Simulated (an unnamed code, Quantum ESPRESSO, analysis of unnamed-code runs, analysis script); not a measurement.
**O_P in AlP (F-43m): levels and formation energies (Quantum ESPRESSO)**

At which Fermi levels does O_P in AlP (F-43m) change its charge? Model: a cell of 54 host atoms with 1 P taken out and 1 O put in.

Main program and level: Quantum ESPRESSO 7.5; Quantum ESPRESSO plane-wave DFT, PBEsol, GBRV 1.5 PBEsol potentials.

## Step 1: The starting structure

The cell holds 54 atoms: 27 Al, 26 P and 1 O. Cell: a = 11.598 Å, b = 11.598 Å, c = 11.598 Å, α = 60.0°, β = 60.0°, γ = 60.0°. It derives from AlP (space group F-43m). Nearest the centre at fractional (0.417, 0.417, 0.417): O28 at 0.00 Å, Al45 at 2.37 Å, Al33 at 2.37 Å, Al29 at 2.37 Å, Al27 at 2.37 Å, P34 at 3.87 Å, P30 at 3.87 Å, P10 at 3.87 Å.

As a file:

```xyz
54
Lattice="0.0000 8.2014 8.2014 8.2014 0.0000 8.2014 8.2014 8.2014 0.0000" Properties=species:S:1:pos:R:3 pbc="T T T"
Al    0.0000    0.0000    0.0000
P     1.3669    1.3669    1.3669
Al    2.7338    2.7338    0.0000
P     4.1007    4.1007    1.3669
Al    5.4676    5.4676    0.0000
P     6.8345    6.8345    1.3669
Al    2.7338    0.0000    2.7338
P     4.1007    1.3669    4.1007
Al    5.4676    2.7338    2.7338
P     6.8345    4.1007    4.1007
Al    8.2014    5.4676    2.7338
P     9.5683    6.8345    4.1007
Al    5.4676    0.0000    5.4676
P     6.8345    1.3669    6.8345
Al    8.2014    2.7338    5.4676
P     9.5683    4.1007    6.8345
Al   10.9352    5.4676    5.4676
P    12.3020    6.8345    6.8345
Al    0.0000    2.7338    2.7338
P     1.3669    4.1007    4.1007
Al    2.7338    5.4676    2.7338
P     4.1007    6.8345    4.1007
Al    5.4676    8.2014    2.7338
P     6.8345    9.5683    4.1007
Al    2.7338    2.7338    5.4676
P     4.1007    4.1007    6.8345
Al    5.4676    5.4676    5.4676
O     6.8345    6.8345    6.8345
Al    8.2014    8.2014    5.4676
P     9.5683    9.5683    6.8345
Al    5.4676    2.7338    8.2014
P     6.8345    4.1007    9.5683
Al    8.2014    5.4676    8.2014
P     9.5683    6.8345    9.5683
Al   10.9352    8.2014    8.2014
P    12.3020    9.5683    9.5683
Al    0.0000    5.4676    5.4676
P     1.3669    6.8345    6.8345
Al    2.7338    8.2014    5.4676
P     4.1007    9.5683    6.8345
Al    5.4676   10.9352    5.4676
P     6.8345   12.3020    6.8345
Al    2.7338    5.4676    8.2014
P     4.1007    6.8345    9.5683
Al    5.4676    8.2014    8.2014
P     6.8345    9.5683    9.5683
Al    8.2014   10.9352    8.2014
P     9.5683   12.3020    9.5683
Al    5.4676    5.4676   10.9352
P     6.8345    6.8345   12.3020
Al    8.2014    8.2014   10.9352
P     9.5683    9.5683   12.3020
Al   10.9352   10.9352   10.9352
P    12.3020   12.3020   12.3020
```

Screening for the image-charge correction: ε∞ = 8.58, ε0 = 10.80, from a response run on this crystal (DFPT, PBEsol, ph.x of Quantum ESPRESSO) at that run's own cell.

The cell's shortest repeat is 11.6 Å.

## Step 2: Quantum ESPRESSO: the charge states

Each charge needs its own total energy at its own relaxed structure. Quantum ESPRESSO starts from the structures that the unnamed code relaxed in the same cell. A uniform background keeps charged cells neutral.

Method: Quantum ESPRESSO plane-wave DFT, PBEsol, GBRV 1.5 PBEsol potentials. One state in full; the table below says how the others differ.

pw.in reads:

```
&CONTROL
  calculation = 'relax'
  prefix = 'pwscf'
  outdir = './tmp'
  pseudo_dir = './pseudo'
  tprnfor = .true.
  disk_io = 'low'
  nstep = 70
  forc_conv_thr = 0.00078
  etot_conv_thr = 0.0001
/
&SYSTEM
  ibrav = 0
  nat = 54
  ntyp = 3
  ecutwfc = 40
  ecutrho = 324
  nbnd = 113
  occupations = 'fixed'
  tot_charge = -1
  nosym = .true.
/
&ELECTRONS
  conv_thr = 5d-08
  electron_maxstep = 100
  mixing_beta = 0.5
/
&IONS
  ion_dynamics = 'bfgs'
/
ATOMIC_SPECIES
Al    26.9815 al_pbesol_v1.uspp.F.UPF
P     30.9738 p_pbesol_v1.5.uspp.F.UPF
O     15.9990 o_pbesol_v1.2.uspp.F.UPF
CELL_PARAMETERS angstrom
   0.0000000000    8.2013632410    8.2013632410
   8.2013632410    0.0000000000    8.2013632410
   8.2013632410    8.2013632410    0.0000000000
ATOMIC_POSITIONS crystal
Al    -0.0001409071   -0.0000431771    0.0000839935
P      0.0832198953    0.0833244635    0.0834578763
[... 7 atom lines left out ...]
P      0.0904310592    0.4155202079    0.4156474759
[... 11 atom lines left out ...]
P      0.4154175360    0.0905721470    0.4156618495
[... 1 atom line left out ...]
P      0.4151758608    0.0908772194    0.7461429486
[... 1 atom line left out ...]
P      0.4153960020    0.4155209761    0.0906572943
Al     0.3439070710    0.3440338479    0.3440820912
O      0.4155609836    0.4156462346    0.4156161602
Al     0.3434357964    0.3435507822    0.6345191433
[... 2 atom lines left out ...]
P      0.4151383742    0.7459633733    0.0910536124
Al     0.3433885958    0.6343478253    0.3437197542
[... 6 atom lines left out ...]
P      0.7458982452    0.0908147731    0.4154487967
[... 3 atom lines left out ...]
P      0.7458433226    0.4152564384    0.0910432021
Al     0.6342486101    0.3434771797    0.3437032799
[... 8 atom lines left out ...]
P      0.7500559765    0.7501813136    0.7503917553
K_POINTS crystal
1
0.25 0.25 0.25 1.0
```

pp_potential.in reads:

```
&INPUTPP
  prefix = 'pwscf'
  outdir = './tmp'
  filplot = 'potential.dat'
  plot_num = 11
/
&PLOT
  nfile = 1
  filepp(1) = 'potential.dat'
  iflag = 3
  output_format = 6
  fileout = 'potential.cube'
/
```

Launch:

```bash
$ OMP_NUM_THREADS=1 mpirun -n 4 pw.x -in pw.in > pw.out
$ OMP_NUM_THREADS=1 mpirun -n 4 pp.x -in pp_potential.in > pp_potential.out
```

What it wrote:

```text
[shortened: banners, details of potentials and solvers, and blank lines are left out]
     bravais-lattice index     =            0
     lattice parameter (alat)  =      21.9179  a.u.
     unit-cell volume          =    7445.3435 (a.u.)^3
     number of atoms/cell      =           54
     number of atomic types    =            3
     number of electrons       =       218.00
     number of Kohn-Sham states=          113
     kinetic-energy cutoff     =      40.0000  Ry
     charge density cutoff     =     324.0000  Ry
     scf convergence threshold =      5.0E-08
     mixing beta               =       0.5000
     number of iterations used =            8  plain     mixing
     energy convergence thresh.=      1.0E-04
     force convergence thresh. =      7.8E-04
     Exchange-correlation= SLA  PW   PSX  PSC
                           (   1   4  10   8   0   0   0)
     nstep                     =           70
     crystal axes: (cart. coord. in units of alat)
               a(1) = (   0.000000   0.707107   0.707107 )
               a(2) = (   0.707107   0.000000   0.707107 )
               a(3) = (   0.707107   0.707107   0.000000 )
     PseudoPot. # 1 for Al read from file:
     al_pbesol_v1.uspp.F.UPF
     Pseudo is Ultrasoft + core correction, Zval =  3.0
[...]
PseudoPot. # 2 for P  read from file:
     p_pbesol_v1.5.uspp.F.UPF
     Pseudo is Ultrasoft + core correction, Zval =  5.0
[...]
PseudoPot. # 3 for O  read from file:
     o_pbesol_v1.2.uspp.F.UPF
     Pseudo is Ultrasoft + core correction, Zval =  6.0
[...]
atomic species   valence    mass     pseudopotential
     Al                3.00    26.98150     Al( 1.00)
     P                 5.00    30.97380     P ( 1.00)
     O                 6.00    15.99900     O ( 1.00)
     No symmetry found
     site n.     atom                  positions (alat units)
         1        Al     tau(   1) = (   0.0000289  -0.0000402  -0.0001302  )
[...]
number of k points=     1
                       cart. coord. in units 2pi/alat
        k(    1) = (   0.1767767   0.1767767   0.1767767), wk =   2.0000000
     Dense  grid:   733645 G-vectors     FFT dimensions: ( 125, 125, 125)
     Smooth grid:   254491 G-vectors     FFT dimensions: (  90,  90,  90)
     starting charge     216.9324, renormalised to     218.0000
     Self-consistent Calculation
     iteration #  1     ecut=    40.00 Ry     beta= 0.50
     total energy              =    -615.55274964 Ry
     estimated scf accuracy    <       2.63818595 Ry
     iteration #  2     ecut=    40.00 Ry     beta= 0.50
[...]
total energy              =    -616.05471430 Ry
     estimated scf accuracy    <       0.00000011 Ry
     iteration # 12     ecut=    40.00 Ry     beta= 0.50
[...]
k = 0.1768 0.1768 0.1768 ( 31782 PWs)   bands (ev):
   -14.1109  -6.4832  -5.9127  -5.5897  -5.5896  -5.5542  -5.3813  -5.3812
[...]
highest occupied, lowest unoccupied level (ev):     5.8995    6.8645
!    total energy              =    -616.05471431 Ry
     estimated scf accuracy    <       0.00000002 Ry
[...]
convergence has been achieved in  12 iterations
     Forces acting on atoms (cartesian axes, Ry/au):
     atom    1 type  1   force =     0.00006435    0.00011058    0.00010234
[...]
Total force =     0.001422     Total SCF correction =     0.000263
[...]
bfgs converged in   1 scf cycles and   0 bfgs steps
[...]
End of BFGS Geometry Optimization
     Final energy             =    -616.0547143130 Ry
[...]
ATOMIC_POSITIONS (crystal)
Al              -0.0001409071       -0.0000431771        0.0000839935
[...]
JOB DONE.
```

The job ended after 79 s (4 MPI ranks of AMD EPYC 7R43, shared host; peak memory 3.4 GiB; 5.2 min of CPU time).

The runs, on 4 MPI ranks of AMD EPYC 7R43, shared host:

```csv
charge,moment held (μB),k-points,occupations,outcome,force calls,largest force component (eV/Å),time
−1,no spin,"one point at (¼, ¼, ¼)",fixed,converged,1,0.0098,79 s
−1,no spin,2×2×2 shifted by half a step,fixed,converged,1,0.11,3.4 min
+1,no spin,"one point at (¼, ¼, ¼)",fixed,converged,2,0.016,2 min
+1,no spin,2×2×2 shifted by half a step,fixed,converged,1,0.071,3.8 min
0,1,"one point at (¼, ¼, ¼)",fixed,converged,1,0.010,2.7 min
0,1,2×2×2 shifted by half a step,fixed,converged,1,0.043,8.5 min
```

## Step 3: Corrections and levels

A charged cell interacts with its periodic copies and the background. The energy of a point charge, screened by the host's static dielectric constant, removes the leading part. The potential at far atoms (Gaussian weight of 0.7 Å), less the host's and less the model's, gives a shift, which enters times the charge.

The host is the defect-free supercell at the same k-points; band edges come from the unit cell, dense mesh. Chemical potentials: Al (fcc), O (O2 molecule) and P (black phosphorus), in the same program.

Quantum ESPRESSO, by state, in eV:

```csv
charge,moment (μB),"energy over the host, electrons at the valence top",point-charge term,shift at far sites,its spread,correction
−1,0,-225.716,0.186,0.007,0.006,0.179
+1,0,-228.367,0.186,-0.109,0.037,0.077
0,1,-226.978,0.000,-0.041,0.010,0.000
```

Potentials at atomic sites for charge −1, some of the atoms:

```csv
atom,"distance from the model charge, at the starting site (Å)",potential less the host's (eV),point-charge model (eV)
Al45,2.061,-0.214,0.285
Al27,2.064,-0.250,0.284
P10,3.796,-0.003,0.016
P40,3.799,-0.012,0.016
P12,3.801,-0.011,0.016
P30,3.805,0.003,0.015
Al35,4.508,-0.035,-0.026
Al43,4.512,-0.041,-0.027
Al39,4.513,-0.040,-0.027
Al11,4.515,-0.040,-0.027
P6,5.458,-0.043,-0.062
P18,5.463,-0.039,-0.063
Al9,5.949,-0.047,-0.052
Al3,5.955,-0.036,-0.052
P4,6.690,-0.058,-0.063
P2,6.695,-0.066,-0.063
Al37,7.101,-0.073,-0.077
Al1,7.102,-0.078,-0.077
```

Levels between the charges obtained, the lowest state of each, in eV from the valence top:

```csv
level,corrected,uncorrected
(+1/0),1.311,1.389
(0/−1),1.441,1.262
```

Limit set by the element alone; other compounds of these elements are not counted. Chemical potentials from the elements' reference states: Al 0.00 eV, P -1.14 eV, O 0.00 eV. Formation energy by charge state (Al-rich; gap 1.45 eV):

```csv
charge,at valence top (eV),at conduction bottom (eV),correction included (eV)
+1,-3.58,-2.13,0.08
0,-2.27,-2.27,0.00
−1,-0.82,-2.27,0.18
```

| Fermi level (eV) | lowest formation energy (eV) |
| --- | --- |
| 0.00 | -3.58 |
| 0.13 | -3.45 |
| 0.26 | -3.31 |
| 0.40 | -3.18 |
| 0.53 | -3.05 |
| 0.66 | -2.92 |
| 0.79 | -2.79 |
| 0.92 | -2.65 |
| 1.05 | -2.52 |
| 1.19 | -2.39 |
| 1.32 | -2.27 |
| 1.45 | -2.27 |

Limit set by the element alone; other compounds of these elements are not counted. Chemical potentials from the elements' reference states: P 0.00 eV, Al -1.14 eV, O 0.00 eV. Formation energies (P-rich), with the Fermi level at the valence top and at the conduction bottom (gap 1.45 eV):

```csv
charge,at valence top (eV),at conduction bottom (eV),correction included (eV)
+1,-2.44,-0.99,0.08
0,-1.12,-1.12,0.00
−1,0.32,-1.13,0.18
```

```csv
Fermi level (eV),lowest formation energy (eV)
0.00,-2.44
0.13,-2.30
0.26,-2.17
0.40,-2.04
0.53,-1.91
0.66,-1.78
0.79,-1.64
0.92,-1.51
1.05,-1.38
1.19,-1.25
1.32,-1.12
1.45,-1.13
```

## Step 4: Summary of results

```
gap of the host                                                                                             : 1.45 eV
formation energy at charge plus 1, Fermi level at the valence top, the exchanged atoms from their elements  : -2.44 eV
formation energy at charge 0, Fermi level at the valence top, the exchanged atoms from their elements       : -1.12 eV
formation energy at charge minus 1, Fermi level at the valence top, the exchanged atoms from their elements : 0.32 eV
```

With Quantum ESPRESSO, O_P has (+1/0) at 1.31 and (0/−1) at 1.44 eV from the valence top, in doubt (see the remarks), in a gap of 1.45 eV (charges −1 to +1 were run). The largest correction, 0.179 eV at charge −1, is 0.186 eV from the point charge and -0.007 eV from the shift. (+1/0) stands at 1.31 eV corrected and at 1.43 eV with the shift of the neutral cell alone and (0/−1) stands at 1.44 eV corrected and at 1.30 eV with the shift of the neutral cell alone; the second value is within 0.25 eV of a band edge or past it. The correction assumes a bound carrier. (+1/0) and (0/−1) lie within 0.15 eV of a band edge, inside the error of the method. At the relaxations' single k-point the defect-free supercell missed the unit cell's energy by 0.09 eV an atom, so the energies were taken again on a 2×2×2 mesh, where forces reach 0.11 eV/Å: the structures are not quite minima there. Under Al-rich conditions the lowest formation energy of the charges run is negative for Fermi levels from 0.00 to 1.45 eV. Under P-rich conditions the lowest formation energy of the charges run is negative for Fermi levels from 0.00 to 1.45 eV. The foreign element is taken from its own standard phase; compounds that it forms with the host's elements would lower its chemical potential, for oxides and fluorides by several eV, and raise these energies as much, so the negative values may come from the reference alone. The elemental reference is the O2 molecule, taken at 0 K, with no correction of the binding and no zero-point energy. Keep in mind: PBEsol makes the gap too small and tends to spread out bound carriers; force components of up to 0.11 eV/Å remain in a run at the final settings.

[Logs are printed without paths, hosts, clocks, repeated set-up lines and the standing remarks that a program may print on its own settings, such as how far it seeks lower states.]

[Hosts, paths, dates, database ids (printed as entryN), source tags and the programs' standing remarks are cut or masked in the printed files.]

[Where a table of states has a column of steps, it counts the stored structures, which are thinned; the runs took as many ionic steps or more.]

[For some hosts the program warned that the k-mesh of the response run may be too coarse for force constants and the static dielectric constant; such warnings are not shown here.]
